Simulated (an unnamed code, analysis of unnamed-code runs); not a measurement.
# V_La under the (100) surface of LaS2: energy against depth

Question: does neutral V_La prefer the (100) surface of LaS2 or the inside, and by how much? The same defect is put at one site in each of several layers from the top towards the middle of one slab. Model: a cell of 48 host atoms with 1 La taken out.

Calculated with the unnamed code; plane-wave PAW DFT, PBE and LDA; a slab with vacuum, neutral defects.

## Step 1: Set-up

The cell holds 47 atoms: 15 La and 32 S. Its edges and angles: a = 8.288 Å, b = 8.218 Å, c = 27.000 Å, α = 90.0°, β = 90.0°, γ = 90.0°. It derives from LaS2 (space group P2_1/c), repeated 2×1×1. Vacuum lies along c. Nearest the centre at fractional (0.656, 0.370, 0.735): S45 at 2.86 Å, S46 at 2.88 Å, S18 at 2.92 Å, S22 at 3.01 Å, S43 at 3.07 Å, S40 at 3.12 Å, S41 at 3.16 Å, S23 at 3.42 Å.

Structure file:

```xyz
47
Lattice="8.2877 0.0000 0.0000 0.0000 8.2177 0.0000 0.0000 0.0000 27.0000" Properties=species:S:1:pos:R:3
La    1.1991    3.0563   11.6702
La    3.3629    1.0947    7.1528
La    2.8532    5.2034    7.1527
La    0.8733    7.1653   11.6698
La    1.2908    3.0445   19.8490
La    3.2710    1.0824   15.3319
La    2.9450    5.1913   15.3316
La    0.7817    7.1532   19.8488
S     1.4725    0.8782    9.3636
S     3.5027    3.2379    9.4189
S     2.7137    7.3465    9.4185
S     0.6004    4.9873    9.3635
S     1.1884    3.0001    6.3325
S     3.1677    1.0526   12.3904
S     3.0486    5.1613   12.3904
S     0.8840    7.1093    6.3335
S     1.4308    0.9010   17.5830
S     3.5440    3.2605   17.6378
S     2.6720    7.3693   17.6377
S     0.6410    5.0101   17.5832
S     1.0956    3.0863   14.6116
S     3.2600    1.1384   20.6682
S     2.9563    5.2470   20.6685
S     0.9764    7.1955   14.6112
La    5.3429    3.0564   11.6700
La    7.5067    1.0946    7.1534
La    6.9971    5.2034    7.1530
La    5.0171    7.1652   11.6700
La    7.4147    1.0827   15.3314
La    7.0889    5.1914   15.3314
La    4.9254    7.1528   19.8483
S     5.6156    0.8784    9.3638
S     7.6469    3.2380    9.4185
S     6.8567    7.3468    9.4185
S     4.7436    4.9875    9.3636
S     5.3321    3.0005    6.3334
S     7.3115    1.0525   12.3898
S     7.1925    5.1614   12.3901
S     5.0277    7.1090    6.3326
S     5.5753    0.9011   17.5834
S     7.6880    3.2604   17.6383
S     6.8162    7.3693   17.6384
S     4.7851    5.0097   17.5826
S     5.2395    3.0865   14.6114
S     7.4044    1.1386   20.6690
S     7.1000    5.2471   20.6689
S     5.1205    7.1952   14.6116
```

The cell's shortest repeat is 8.2 Å.

## Step 2: The clean slab

The slab is cut stoichiometric, symmetric and without a dipole, at the in-plane lattice of the database's bulk structure, and all its atoms relax. Miller indices refer to pymatgen's conventional standard cell, whose axes can be ordered otherwise than in the space-group symbol.

Contents of slab/input.yaml:

```yaml
crystal:
  lattice:
    - [4.143841, 0.0, 0.0]
    - [0.0, 8.217652, 0.0]
    - [0.0, 0.0, 27.0]
  atoms:
    - { symbol: La, position: [0.2899808, 0.3716358, 0.4321817] }
    - { symbol: La, position: [0.7899808, 0.1316639, 0.2636865] }
    - { symbol: La, position: [0.7100192, 0.6316639, 0.2636865] }
    - { symbol: La, position: [0.2100192, 0.8716358, 0.4321817] }
    - { symbol: La, position: [0.2899808, 0.3727358, 0.7363135] }
    - { symbol: La, position: [0.7899808, 0.1327638, 0.5678183] }
    - { symbol: La, position: [0.7100192, 0.6327638, 0.5678183] }
    - { symbol: La, position: [0.2100192, 0.8727358, 0.7363135] }
    - { symbol: S, position: [0.3500748, 0.1058205, 0.3471497] }
    - { symbol: S, position: [0.8500748, 0.3974792, 0.3487185] }
    - { symbol: S, position: [0.6499252, 0.8974792, 0.3487185] }
    - { symbol: S, position: [0.1499252, 0.6058205, 0.3471497] }
    - { symbol: S, position: [0.2636859, 0.3753738, 0.2368366] }
    - { symbol: S, position: [0.7636859, 0.127926, 0.4590316] }
    - { symbol: S, position: [0.7363141, 0.627926, 0.4590316] }
    - { symbol: S, position: [0.2363141, 0.8753738, 0.2368366] }
    - { symbol: S, position: [0.3500748, 0.1069204, 0.6512815] }
    - { symbol: S, position: [0.8500748, 0.3985791, 0.6528503] }
    - { symbol: S, position: [0.6499252, 0.8985791, 0.6528503] }
    - { symbol: S, position: [0.1499252, 0.6069204, 0.6512815] }
    - { symbol: S, position: [0.2636859, 0.3764737, 0.5409684] }
    - { symbol: S, position: [0.7636859, 0.1290259, 0.7631634] }
    - { symbol: S, position: [0.7363141, 0.6290259, 0.7631634] }
    - { symbol: S, position: [0.2363141, 0.8764737, 0.5409684] }
basis:
  ecutwfc: 420
  xc_grid: 2
hamiltonian:
  xc: pbe
kpoints:
  mp_grid: { grid: [2, 1, 1] }
scf:
  occupations: { method: fermi_dirac, width: 0.01 }
  max_iter: 80
relax:
  f_tol: 0.01
  max_steps: 100
  random_displacement: { amplitude: 0.03, seed: 2192 }
output:
  forces: true
  eigenvalues: true
```

Launch:

```
$ dft run input.yaml --threads 8 --pin off --max-ram 18841MiB --backend cpu --events-out ev --progress --plain --runs-dir out
```

Numbers of over 12 decimals in the logs are rounded to 6 here.

Output:

```text
[... repeated set-up lines and file paths are left out, and long positions are rounded to six places ...]
The last accepted step is kept in <dir> (removed where the run ends without a failure and the disk answers)
Engine: dft, aarch64-unknown-linux-gnu
Pseudopotentials: kind: paw
Pseudopotential: La, paw, valence charge 11, recommended cutoff 420 eV (normal), La.paw
Pseudopotential: S, paw, valence charge 6, recommended cutoff 420 eV (normal), S.paw
Functional definition: PBE
  parameter kappa = 0.804
  parameter beta = 0.066725
  exchange = pbe_x(kappa = kappa, mu = beta*pi^2/3)
  correlation = pbe_c(beta = beta)
Crystal: 24 atoms, lattice volume = 919.421 Å³
Basis set: ecut = 420 eV, 17957 PW (Γ), exchange–correlation on 60×120×384 points (8 copies of the dense FFT grid, shifted against one another)
Bands: 116, of which v1, the nominal top of the filled ones, is band 92 counted from 1 (91 counted from 0)
Symmetry: 1 space group operations
k-points: 2
Non-local potential: La, projectors of the file, l = 0: 3, l = 1: 2, l = 2: 2, l = 3: 3
Non-local potential: S, projectors of the file, l = 0: 2, l = 1: 2, l = 2: 2
PAW form: soft (Blöchl's): semilocal exchange-correlation on the pseudo side does not see the compensation charge
PAW one-centre angular grid: La, 590 points (default); XC on 64 Gauss nodes
PAW one-centre angular grid: S, 110 points (default); XC on 64 Gauss nodes
Initial density: superposition of atomic densities (neutral atoms: chi_scale 0, normalization atom), corrected by the library's trained network
Initial wavefunctions: pseudopotential atomic-orbital guess
Functional: x = pbe(κ = 0.804, μ = 0.219515), c = pbe(β = 0.066725)
SCF iter   1: F=—  HF=-64476.914681 eV  |F-HF|=—  |Δ(HF+E_count)|=         —  Δρ=3.19e-3  dr2=1.29e-1  ethr=1.77e-3  ⟨swp⟩=8.5  Hψ=1169  notcnv=0
preconditioner: auto → Resta (q_TF=auto, 2.087 Å⁻¹)  ε∞=3.4  [insulator: Δε(μ)=1.383 eV  Ē_g=10.341 eV  σ=0.010 eV  W_gap=1.00  n_scr=146 (ndim 8)  ℏωp=15.9 eV  f_vac=0.354  D(μ)=0.00/eV (n_scr^D=0)  ε∞_Penn≈3.4  vacuum switching on, ρ_ref=7.8e-3 e/Å³]
SCF iter   2: F=—  HF=-64476.914789 eV  |F-HF|=—  |Δ(HF+E_count)|=   1.08e-4  Δρ=1.74e-3  dr2=1.98e-2  ethr=7.00e-5  ⟨swp⟩=6.5  Hψ=564  notcnv=0  defer=18
SCF iter   3: F=—  HF=-64476.921341 eV  |F-HF|=—  |Δ(HF+E_count)|=   6.55e-3  Δρ=8.22e-4  dr2=5.07e-3  ethr=1.07e-5  ⟨swp⟩=6.5  Hψ=515  notcnv=0  defer=18
SCF iter   4: F=—  HF=-64476.924433 eV  |F-HF|=—  |Δ(HF+E_count)|=   3.09e-3  Δρ=1.47e-4  dr2=8.60e-4  ethr=2.76e-6  ⟨swp⟩=5.5  Hψ=411  notcnv=0  defer=18
SCF iter   5: F=—  HF=-64476.924907 eV  |F-HF|=—  |Δ(HF+E_count)|=   4.74e-4  Δρ=6.05e-5  dr2=5.90e-5  ethr=4.68e-7  ⟨swp⟩=3.5  Hψ=395  notcnv=0  defer=19
[...]
Free energy (F): -64477.310496 eV
Harris-Foulkes:  -64477.310496 eV  (|F-HF|=2.26e-9)
Internal energy: -64477.310496 eV  (E = F + TS)
E sigma→0 (E₀):  -64477.310496 eV
Fermi energy:    3.529516 eV
--- Per-component energies (eV) ---
  E_band       = -1241.300170
  E_kinetic    = 3227.734131
  E_local      = -66718.915488  (includes V_loc(G=0)·N_el)
  E_nonlocal   = 1228.316277
  E_hartree    = 32098.687580
  E_xc         = -2668.557097
  E_vxc        = -2579.299126  (∫ρ·V_xc dr)
  E_paw        = -52942.529958  (= ΣΔE_a)
  E_vpaw       = -596.508700  (= ΣTr[D̂ρ^β])
  E_aug_tail   = 0.000024  (compensation charges beyond the density's cutoff)
  E_ewald      = 21297.954034
  E_smearing   = -0.000000  (= −TS)
  E_closure    = -0.000000  (closes the sum)
  Σ components = -64477.310496   (vs F -64477.310496, Δ=0.00e0)
--- Forces (eV/Å), atoms counted from 1 ---
  atom   1  La     0.00080141     0.00047156     0.00115468
  atom   2  La     0.00010702     0.00173001     0.00401416
  atom   3  La    -0.00009511    -0.00144922     0.00413721
  atom   4  La    -0.00068251     0.00069205     0.00131989
  atom   5  La     0.00016507    -0.00325379    -0.00404353
  atom   6  La     0.00070137    -0.00068133    -0.00080240
  atom   7  La    -0.00068202    -0.00048212    -0.00116194
  atom   8  La     0.00006106     0.00292588    -0.00429538
[...]
atom  21  S     -0.00029293     0.00019016     0.00034318
  atom  22  S     -0.00028719     0.00012444     0.00076578
  atom  23  S      0.00008199    -0.00005718     0.00121549
  atom  24  S      0.00028211    -0.00053264     0.00027567
  max |Σ_I F_I| component: 5.24e-6 eV/Å
--- Band table (eV) ---
  k-point 0: bands = ["-28.7208", "-28.7206", "-28.7154", "-28.7046", [... 108 left out ...] "5.9310", "5.9356", "5.9524", "5.9657"]
  k-point 1: bands = ["-28.6959", "-28.6958", "-28.6866", "-28.6865", [... 108 left out ...] "5.9903", "5.9904", "6.0082", "6.0082"]
--- Relaxed structure (10 steps of the walk, 10 accepted, 0 SCFs on fresh bases) ---
  F+E_penalty+E_count = -64477.31049604 eV   max|allowed force component| = 4.295e-3 eV/Å
  atoms:
    - { symbol: La, position: [0.285922, 0.371410, 0.431668] }
    - { symbol: La, position: [0.841391, 0.134658, 0.263546] }
    - { symbol: La, position: [0.658699, 0.634697, 0.263548] }
    - { symbol: La, position: [0.214181, 0.871411, 0.431670] }
    - { symbol: La, position: [0.341379, 0.369020, 0.736515] }
    - { symbol: La, position: [0.785905, 0.132245, 0.568393] }
    - { symbol: La, position: [0.714161, 0.632245, 0.568390] }
    - { symbol: La, position: [0.158679, 0.868945, 0.736513] }
    - { symbol: S, position: [0.358649, 0.107738, 0.346147] }
    - { symbol: S, position: [0.833146, 0.391716, 0.347397] }
    - { symbol: S, position: [0.666981, 0.891720, 0.347401] }
    - { symbol: S, position: [0.141440, 0.607751, 0.346146] }
    - { symbol: S, position: [0.325795, 0.345035, 0.230586] }
    - { symbol: S, position: [0.763420, 0.128280, 0.458872] }
    - { symbol: S, position: [0.736677, 0.628280, 0.458871] }
    - { symbol: S, position: [0.174356, 0.845053, 0.230582] }
[...]
- { symbol: S, position: [0.263427, 0.375363, 0.541189] }
    - { symbol: S, position: [0.825804, 0.158628, 0.769472] }
    - { symbol: S, position: [0.674365, 0.658602, 0.769481] }
    - { symbol: S, position: [0.236677, 0.875383, 0.541191] }
[key lines of the parts left out:]
SCF converged after 3 iterations
```

Run time: 39 s. Hardware: 8 threads of Arm Neoverse V1, shared host; peak memory 1.6 GiB; 4.4 min of CPU time.

The steps of the relaxation:

```tsv
step	energy less that of the first step (eV)	largest force component (eV/Å)
1	0.0000	0.7758
2	-0.0006	1.1019
3	-0.2495	0.2667
4	-0.3388	0.1442
5	-0.3664	0.1345
6	-0.3840	0.0295
7	-0.3850	0.0259
8	-0.3853	0.0184
9	-0.3856	0.0043
10	-0.3856	0.0043
```

The atoms that moved most (Å, from the sites as typed, ahead of the random displacement, the mean shift of all atoms taken out):

```tsv
atom	dx	dy	dz	length
S22	0.257	0.246	0.170	0.394
S13	0.257	-0.246	-0.170	0.394
S16	-0.257	-0.246	-0.170	0.394
S23	-0.257	0.246	0.170	0.394
La8	-0.213	-0.028	0.005	0.215
La3	-0.213	0.028	-0.005	0.215
La2	0.213	0.028	-0.005	0.215
La5	0.213	-0.027	0.005	0.215
```

The relaxed structure:

```xyz
24
Lattice="4.1438 0.0000 0.0000 0.0000 8.2177 0.0000 0.0000 0.0000 27.0000" Properties=species:S:1:pos:R:3
La    1.1848    3.0521   11.6550
La    3.4866    1.1066    7.1158
La    2.7295    5.2157    7.1158
La    0.8875    7.1610   11.6551
La    1.4146    3.0325   19.8859
La    3.2567    1.0867   15.3466
La    2.9594    5.1956   15.3465
La    0.6575    7.1407   19.8858
S     1.4862    0.8854    9.3460
S     3.4524    3.2190    9.3797
S     2.7639    7.3278    9.3798
S     0.5861    4.9943    9.3459
S     1.3500    2.8354    6.2258
S     3.1635    1.0542   12.3895
S     3.0527    5.1630   12.3895
S     0.7225    6.9444    6.2257
S     1.3804    0.9199   17.6220
S     3.5581    3.2535   17.6556
S     2.6580    7.3623   17.6557
S     0.6919    5.0287   17.6217
S     1.0916    3.0846   14.6121
S     3.4220    1.3036   20.7757
S     2.7945    5.4122   20.7760
S     0.9808    7.1936   14.6122
```

With the common shift taken out, atoms move by up to 0.39 Å from the bulk-cut sites, and by up to 0.17 Å along the normal.

On a dense mesh the slab's energy differs by 33 meV an atom, so the supercells take one more k-point along each vector.

## Step 3: Does the supercell reconstruct?

The clean supercell is relaxed from displaced atoms, since a reconstruction that only the larger cell allows would otherwise be counted to the defect.

Contents of pristine.relax/input.yaml:

```yaml
crystal:
  lattice:
    - [8.287682, 0.0, 0.0]
    - [0.0, 8.217652, 0.0]
    - [0.0, 0.0, 27.0]
  atoms:
    - { symbol: La, position: [0.14296117, 0.3714102, 0.43166778] }
    - { symbol: La, position: [0.42069545, 0.13465773, 0.26354632] }
    - { symbol: La, position: [0.32934951, 0.63469657, 0.26354751] }
    - { symbol: La, position: [0.10709031, 0.87141121, 0.43166989] }
[... 38 atom lines left out ...]
    - { symbol: S, position: [0.82071641, 0.89591367, 0.6539155] }
    - { symbol: S, position: [0.58348247, 0.61193989, 0.65265614] }
    - { symbol: S, position: [0.63171346, 0.37536343, 0.54118944] }
    - { symbol: S, position: [0.91290193, 0.1586282, 0.76947155] }
    - { symbol: S, position: [0.83718245, 0.65860175, 0.76948126] }
    - { symbol: S, position: [0.61833866, 0.87538332, 0.54119089] }
basis:
  ecutwfc: 420
  xc_grid: 2
hamiltonian:
  xc: pbe
kpoints:
  mp_grid: { grid: [2, 2, 1] }
scf:
  occupations: { method: fermi_dirac, width: 0.01 }
  max_iter: 80
output:
  forces: true
relax:
  f_tol: 0.015
  max_steps: 80
  random_displacement: { amplitude: 0.05, seed: 2201 }
```

Output:

```text
[...]
Crystal: 48 atoms, lattice volume = 1838.843 Å³
Basis set: ecut = 420 eV, 35951 PW (Γ), exchange–correlation on 120×120×384 points (8 copies of the dense FFT grid, shifted against one another)
Bands: 232, of which v1, the nominal top of the filled ones, is band 184 counted from 1 (183 counted from 0)
Symmetry: 1 space group operations
k-points: 4
[...]
SCF iter   1: F=—  HF=-128952.526845 eV  |F-HF|=—  |Δ(HF+E_count)|=         —  Δρ=2.53e-3  dr2=1.52e-1  ethr=1.77e-3  ⟨swp⟩=9.0  Hψ=4611  notcnv=0  defer=52
[...]
SCF iter   6: F=-128952.566175 eV  HF=-128952.566175 eV  |F-HF|=1.21e-7  |Δ(HF+E_count)|=   1.17e-5  Δρ=1.28e-5  dr2=4.37e-6  ethr=1.53e-9  ⟨swp⟩=5.0  Hψ=3476  notcnv=0
SCF 1 converged in 6 iterations: F = -128952.566175 eV  dr2 = 4.37e-6
[...]
- { symbol: La, position: [0.355040, 0.632357, 0.567764] }
    - { symbol: La, position: [0.094010, 0.871093, 0.735066] }
    - { symbol: S, position: [0.177361, 0.107495, 0.346725] }
    - { symbol: S, position: [0.422333, 0.394644, 0.348773] }
    - { symbol: S, position: [0.327129, 0.894620, 0.348759] }
    - { symbol: S, position: [0.072131, 0.607527, 0.346721] }
    - { symbol: S, position: [0.143087, 0.365713, 0.234465] }
    - { symbol: S, position: [0.381912, 0.128711, 0.458832] }
    - { symbol: S, position: [0.367542, 0.628697, 0.458829] }
    - { symbol: S, position: [0.106353, 0.865751, 0.234501] }
[...]
- { symbol: La, position: [0.655468, 0.371080, 0.735058] }
    - { symbol: La, position: [0.894357, 0.132377, 0.567758] }
    - { symbol: La, position: [0.855046, 0.632368, 0.567755] }
    - { symbol: La, position: [0.593999, 0.871041, 0.735047] }
[...]
- { symbol: S, position: [0.631894, 0.376220, 0.541089] }
    - { symbol: S, position: [0.893114, 0.139178, 0.765444] }
    - { symbol: S, position: [0.856390, 0.639147, 0.765440] }
    - { symbol: S, position: [0.617535, 0.876202, 0.541098] }
[key lines of the parts left out:]
SCF converged after 7 iterations
Free energy (F): -128953.260959 eV
Fermi energy:    3.771290 eV
```

The job ended after 2.1 min (8 threads; peak memory 8.7 GiB).

Atoms end at most 0.26 Å from the small cell's positions, with the small cell's period kept: the change of k-points moves them, and the defects are built on these positions.

(Part 1 of 3 ends here.)

[Logs are printed without paths, hosts, clocks, repeated set-up lines and the standing remarks that a program may print on its own settings, such as how far it seeks lower states.]

[Hosts, paths, dates, database ids (printed as entryN), source tags and the programs' standing remarks are cut or masked in the printed files.]

[Maps of the electrostatic potential energy from the unnamed code leave out the sawtooth potential of an applied field or a dipole correction, so their vacuum need not be flat.]
